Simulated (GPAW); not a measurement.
# Dielectric function and optical constants of AgI

Aim: the dielectric function of AgI, and the optical constants that follow from it. The cell comes from an older database entry, whose edges can differ from later determinations, mostly by under a per cent.

Method: DFT, PBE, plane-wave PAW (GPAW data sets), scalar-relativistic, RPA, optical limit, in GPAW 26.7.0.

The database entry behind the starting cell differs from later determinations by our own check (about 0.3 % short), so it need not match the best structure at ambient conditions.

## 1. The starting structure

It takes space group F-43m (No. 216, cubic). Conventional cell: a = 6.473 Å, b = 6.473 Å, c = 6.473 Å, α = 90.00°, β = 90.00°, γ = 90.00°. Nearest to I lie 4 Ag at 2.80 Å. Ag has 4 I at 2.80 Å nearest. Farther neighbours and most contacts between anions are not listed.

As a file:

```xyz
2
Lattice="0.0000 3.2365 3.2365 3.2365 0.0000 3.2365 3.2365 3.2365 0.0000" Properties=species:S:1:pos:R:3 pbc="T T T"
I     4.8548    4.8548    4.8548
Ag    0.0000    0.0000    0.0000
```

## 2. Bands for the response

The response needs many more empty bands than the density does.

This step: DFT, PBE, plane-wave PAW (GPAW data sets), scalar-relativistic, bands at fixed density (GPAW 26.7.0).

Input file nscf.py:

```python
from ase.dft.bandgap import bandgap
from gpaw import GPAW, FermiDirac

calc = GPAW('gs.gpw').fixed_density(kpts={'size': (9, 9, 9), 'gamma': True}, nbands=68, convergence={'bands': 62},
                                    occupations=FermiDirac(0.001), txt='nscf.txt')
print('gap (eV)', bandgap(calc, output=None)[0])
print('direct gap (eV)', bandgap(calc, direct=True, output=None)[0])
print('top band over the Fermi level (eV)', min(calc.get_eigenvalues(kpt=k)[61] for k in range(len(calc.get_ibz_k_points()))) - calc.get_fermi_level())
calc.write('full.gpw', mode='all')
```

On the command line:

```console
$ OMP_NUM_THREADS=1 python nscf.py
```

Numbers of over 12 decimals in the logs are rounded to 6 here.

The program printed:

```text
Diagonalizing LCAO Hamiltonian
Converting LCAO to pw mode
convergence criteria:
- Maximum integral of absolute [eigenst]ate change: 4e-08 eV^2 / valence electron
maximum number of iterations: 150

SCF iterations
|iter     |      energy | eigst |  dens |
|iter:   1||             | +3.84 |       |
|iter:   2||             | +2.56 |       |
|iter:   3||             | +1.32 |       |
|iter:   4||             | +0.03 |       |
|iter:   5||             | -0.82 |       |
|iter:   6||             | -1.64 |       |
|iter:   7||             | -2.30 |       |
|iter:   8||             | -3.02 |       |
|iter:   9||             | -3.62 |       |
|iter:  10||             | -4.27 |       |
|iter:  11||             | -4.70 |       |
|iter:  12||             | -5.23 |       |
|iter:  13||             | -5.65 |       |
|iter:  14||             | -6.13 |       |
|iter:  15||             | -6.53 |       |
|iter:  16||             | -6.91 |       |
|iter:  17||             | -7.29 |       |
|iter:  18||             | -7.57c|       |
SCF steps: 18
  __  _  _
 | _ |_)|_||  |
 |__||  | ||/\| - 26.7.0

Versions:
  Python: 3.12.14
  ASE:    3.29.0
  Numpy:  2.5.5
  Scipy:  1.18.1
  Libxc:  7.0.0

Input parameters:
  mode=PW(ecut=500.0),
  convergence={'bands': 62},
  gpts=array([24, 24, 24]),
  kpts=MonkhorstPack(size=(9, 9, 9), gamma=True),
  maxiter=150,
  nbands=68,
  occupations=Occupations(name='fermi-dirac', width=0.001, fixmagmom=False),
  parallel={},
  xc=XC(name='PBE')

--- standard output ---
gap (eV) 1.337191
direct gap (eV) 1.337191
top band over the Fermi level (eV) 39.548717
```

Elapsed: 2.1 min, on 1 thread of Arm Neoverse V1, shared host; peak memory 0.23 GiB.

Numbers from this step:

```
gap on the k-mesh      : 1.337 eV
direct gap on the mesh : 1.337 eV
```

## 3. Dielectric function, RPA

Local fields let the induced charge screen the field inside the cell, which as a rule lowers ε, most along directions where the density is uneven.

This step: DFT, PBE, plane-wave PAW (GPAW data sets), scalar-relativistic, RPA, optical limit (GPAW 26.7.0).

Input file df.py:

```python
from gpaw.response.df import DielectricFunction

df = DielectricFunction('full.gpw', frequencies={'type': 'nonlinear', 'domega0': 0.03, 'omega2': 8},
                        ecut=50,
                        eta=0.15,
                        nbands=62,
                        txt='df.txt')
for direction in ['x']:
    df.get_dielectric_function(xc='RPA', direction=direction, filename=f'df_{direction}.csv')
```

On the command line:

```console
$ OMP_NUM_THREADS=1 python df.py
```

The program printed:

```text
Using integrator: PointIntegrator
NonLinearFrequencyDescriptor(from 0.000 to 99.342 eV, 540 points)
Nonperiodic BCs:  [False False False]
Using integrator: PointIntegrator
NonLinearFrequencyDescriptor(from 0.000 to 99.342 eV, 540 points)
Nonperiodic BCs:  [False False False]

Calculating chi0 body with:
    Ground state adapter containing:
    Number of spins: 1
    Number of kpoints: 729
    Number of irreducible kpoints: 35
    Number of completely occupied states: 12
    Number of partially occupied states: 12

    Linear response parametrization:
    q_c: [0.0, 0.0, 0.0]
    Number of frequency points: 540
    Planewave cutoff: 50.0
    Number of bands: 62
    Number of planewaves: 59
    Broadening (eta): 0.15

Integrating chi0 body.

Symmetries of q_c:
    Direct symmetries (Uq -> q): 24
    Indirect symmetries (TUq -> q): 24
In total 48 allowed symmetries.

35 groups of equivalent kpoints. 95.198903% reduction.

Integral kind: spectral function

Calculating chi0 optical extensions with:
    Ground state adapter containing:
    Number of spins: 1
    Number of kpoints: 729
    Number of irreducible kpoints: 35
    Number of completely occupied states: 12
    Number of partially occupied states: 12

    Linear response parametrization:
    Number of frequency points: 540
    Planewave cutoff: 50.0
    Number of bands: 62
    Number of planewaves: 59
    Broadening (eta): 0.15
Integrating chi0 head and wings.

Symmetries of q_c:
    Direct symmetries (Uq -> q): 24
    Indirect symmetries (TUq -> q): 24
In total 48 allowed symmetries.

35 groups of equivalent kpoints. 95.198903% reduction.

Integral kind: spectral function wings
```

Wall time 16 s (1 thread); peak memory 0.32 GiB.

Numbers from this step:

```
electronic dielectric constant ε∞, mean over x, y and z (by symmetry where fewer were run) : 5.049
main peak of Im epsilon, first axis                                                        : 5.509 eV
```

Some rows of df_x.csv (energy; Re and Im without local fields; Re and Im with them):

```text
0.000000, 5.644262, 0.000000, 5.048990, 0.000000
0.429336, 5.702048, 0.043234, 5.104379, 0.041602
0.878195, 5.926346, 0.131919, 5.321685, 0.129409
1.347938, 6.055585, 0.768700, 5.430057, 0.779835
1.840057, 6.725600, 1.167098, 6.075869, 1.169422
2.356191, 6.248400, 1.279586, 5.522029, 1.283834
2.898142, 6.509263, 1.931603, 5.692935, 1.899977
3.467895, 5.875056, 2.772622, 4.950826, 2.699239
4.067647, 4.819540, 3.706258, 3.826768, 3.661690
4.699832, 6.199210, 4.114410, 4.739479, 3.677776
5.367152, 6.510836, 7.418388, 4.828259, 5.597527
6.072622, 3.197008, 6.155930, 2.015521, 4.486763
6.819608, 0.846807, 7.960684, 1.594705, 5.211385
7.611886, -0.680106, 5.242207, 0.388264, 3.698879
8.453705, -1.668708, 3.342625, -0.607655, 3.364361
9.349861, -0.444369, 2.429549, 0.010950, 1.961305
10.305790, -0.590663, 1.967846, -0.065084, 1.765044
11.327680, -0.623673, 1.250868, -0.261022, 1.306919
12.422601, -0.131648, 0.905251, 0.040638, 0.868612
13.598673, 0.177028, 0.861767, 0.333552, 0.780072
```

The Im ε, E ∥ x has structure finer than the step of the table below, so its rows give means over 0.5 eV, whole bins alone (the curve runs from 0 to 14.0 eV). Peaks (eV: height): 3.85: 4.16, 5.51: 6.31, 6.93: 5.29.

Values under the direct gap are tails of Lorentzian lines. The Im ε, E ∥ x by photon energy; means over each step:

```
photon energy (eV)  Im ε, E ∥ x
               0.5       0.0526
               1.0        0.240
               1.5        0.625
               2.0         1.30
               2.5         1.44
               3.0         2.21
               3.5         2.93
               4.0         3.74
               4.5         3.02
               5.0         3.71
               5.5         5.59
               6.0         4.55
               6.5         4.56
               7.0         4.89
               7.5         4.06
               8.0         4.09
               8.5         3.16
               9.0         2.10
               9.5         2.11
              10.0         1.87
              10.5         1.80
              11.0         1.48
              11.5         1.16
              12.0         1.03
              12.5        0.859
              13.0        0.784
              13.5        0.760
```

Table of Re ε, E ∥ x by photon energy:

| photon energy (eV) | Re ε, E ∥ x |
| --- | --- |
| 0.0 | 5.05 |
| 0.5 | 5.13 |
| 1.0 | 5.43 |
| 1.5 | 5.36 |
| 2.0 | 5.31 |
| 2.5 | 5.67 |
| 3.0 | 5.94 |
| 3.5 | 5.03 |
| 4.0 | 4.11 |
| 4.5 | 4.55 |
| 5.0 | 4.48 |
| 5.5 | 3.52 |
| 6.0 | 2.10 |
| 6.5 | 2.59 |
| 7.0 | 0.700 |
| 7.5 | 0.233 |
| 8.0 | -0.0342 |
| 8.5 | -0.725 |
| 9.0 | -0.616 |
| 9.5 | 0.0785 |
| 10.0 | -0.213 |
| 10.5 | -0.156 |
| 11.0 | -0.363 |
| 11.5 | -0.258 |
| 12.0 | -0.0252 |
| 12.5 | 0.0730 |
| 13.0 | 0.182 |
| 13.5 | 0.345 |

The Im ε, E ∥ x has structure finer than the step of the table below, so its rows give means over 0.5 eV, whole bins alone (the curve runs from 0 to 14.0 eV). Peaks (eV: height): without local fields 3.85: 4.31, 5.47: 8.16, 6.66: 8.31; with local fields 3.85: 4.16, 5.51: 6.31, 6.93: 5.29.

Values under the direct gap are tails of Lorentzian lines. The Im ε, E ∥ x by photon energy; means over each step:

```
photon energy (eV)  without local fields  with local fields
               0.5                0.0544             0.0526
               1.0                 0.240              0.240
               1.5                 0.622              0.625
               2.0                  1.29               1.30
               2.5                  1.45               1.44
               3.0                  2.26               2.21
               3.5                  3.04               2.93
               4.0                  3.83               3.74
               4.5                  3.27               3.02
               5.0                  4.41               3.71
               5.5                  7.19               5.59
               6.0                  6.19               4.55
               6.5                  7.38               4.56
               7.0                  7.13               4.89
               7.5                  5.68               4.06
               8.0                  4.62               4.09
               8.5                  3.10               3.16
               9.0                  2.25               2.10
               9.5                  2.51               2.11
              10.0                  1.99               1.87
              10.5                  1.88               1.80
              11.0                  1.39               1.48
              11.5                  1.11               1.16
              12.0                  1.03               1.03
              12.5                 0.913              0.859
              13.0                 0.833              0.784
              13.5                 0.833              0.760
```

The reflectivity at normal incidence, E ∥ x has structure finer than the step of the table below, so its rows give means over 0.5 eV, whole bins alone (the curve runs from 0 to 14.0 eV). Peaks (eV: height): 3.81: 22.3, 5.51: 28.0, 6.99: 28.6, 8.64: 32.4, 9.82: 25.1, 10.95: 25.1.

Reflectivity at normal incidence, E ∥ x against photon energy; means over each step:

```
photon energy (eV)  reflectivity at normal incidence, E ∥ x (%)
               0.5                                         15.0
               1.0                                         16.0
               1.5                                         16.4
               2.0                                         17.2
               2.5                                         17.4
               3.0                                         19.3
               3.5                                         19.5
               4.0                                         20.0
               4.5                                         18.0
               5.0                                         20.3
               5.5                                         26.1
               6.0                                         22.9
               6.5                                         22.6
               7.0                                         27.0
               7.5                                         25.5
               8.0                                         28.5
               8.5                                         31.0
               9.0                                         27.5
               9.5                                         20.8
              10.0                                         22.7
              10.5                                         21.5
              11.0                                         23.9
              11.5                                         22.0
              12.0                                         18.1
              12.5                                         15.3
              13.0                                         12.1
              13.5                                         9.20
```

Values under the direct gap are tails of Lorentzian lines. Table of loss function −Im 1/ε at q → 0, E ∥ x by energy loss; read off at these points:

energy loss (eV), loss function −Im 1/ε at q → 0, E ∥ x and a bar:
```
     0.00       0.00 
     0.50       0.00 
     1.00       0.01 
     1.50       0.02 
     2.00       0.05 #
     2.50       0.04 #
     3.00       0.05 #
     3.50       0.08 ##
     4.00       0.12 ###
     4.50       0.10 ##
     5.00       0.11 ###
     5.50       0.12 ###
     6.00       0.18 ####
     6.50       0.17 ####
     7.00       0.19 #####
     7.50       0.24 ######
     8.00       0.23 ######
     8.50       0.29 #######
     9.00       0.45 ###########
     9.22       0.53 #############
     9.50       0.47 ############
    10.00       0.54 #############
    10.50       0.53 #############
    11.00       0.66 ################
    11.50       0.83 ####################
    12.00       0.93 #######################
    12.50       1.18 #############################
    13.00       1.22 ##############################
    13.08       1.23 ##############################
    13.50       1.08 ##########################
```

Optical constants at common wavelengths, from n + ik = √ε:

| wavelength (nm) | n | k | R (%) | 1/α |
| --- | --- | --- | --- | --- |
| 1550 | 2.29 | 0.023 | 15.5 | 5.4 µm |
| 1064 | 2.37 | 0.082 | 16.6 | 1.0 µm |
| 800 | 2.34 | 0.108 | 16.1 | 588 nm |
| 633 | 2.39 | 0.360 | 17.7 | 140 nm |
| 450 | 2.44 | 0.353 | 18.4 | 101 nm |
| 405 | 2.51 | 0.439 | 19.7 | 73 nm |
| 248 | 2.25 | 0.778 | 19.5 | 25 nm |

Below the direct gap, k and the depth come from the tails of the Lorentzian lines, not from transitions.

Rows near the edge hang on the gap, which this functional as a rule makes too small, and phonon-assisted absorption is left out.

## 4. What came out

```json
{
  "electronic dielectric constant ε∞, mean over x, y and z (by symmetry where fewer were run) (RPA)": "5.05",
  "main peak of Im epsilon, first axis": "5.51 eV"
}
```

In words: At this level (PBE, RPA) AgI has ε∞ = 5.05 and n = 2.29 at 1550 nm, and Im ε peaks at 5.5 eV. On the mesh the gap is 1.34 eV and the least direct gap 1.34 eV. Local fields change the static value along x from 5.64 to 5.05 (-11 %). Distinct maxima of Im ε, read by a parabola through the highest points, lie at 3.85 eV (4.2), 5.51 eV (6.3), 6.91 eV (5.3) and 7.96 eV (4.3). Excitons and phonon-assisted transitions are missing; PBE gaps are as a rule too small, which pulls the onset down and ε∞ up. Spin-orbit coupling is left out although heavy atoms are present. The sum runs over mesh points, so small or evenly spaced maxima can still be ripples of the mesh. In this version of GPAW the matrix elements of the optical limit are incomplete, which can lower ε − 1 by up to a tenth where first-row anions or d states rule, and shift it by more in d metals.

[Machine, clock and banner lines and Python warnings are left out of the logs.]

[Logs are printed without paths, hosts, clocks, repeated set-up lines and the standing remarks that a program may print on its own settings, such as how far it seeks lower states.]

[Hosts, paths, dates, database ids (printed as entryN), source tags and the programs' standing remarks are cut or masked in the printed files.]
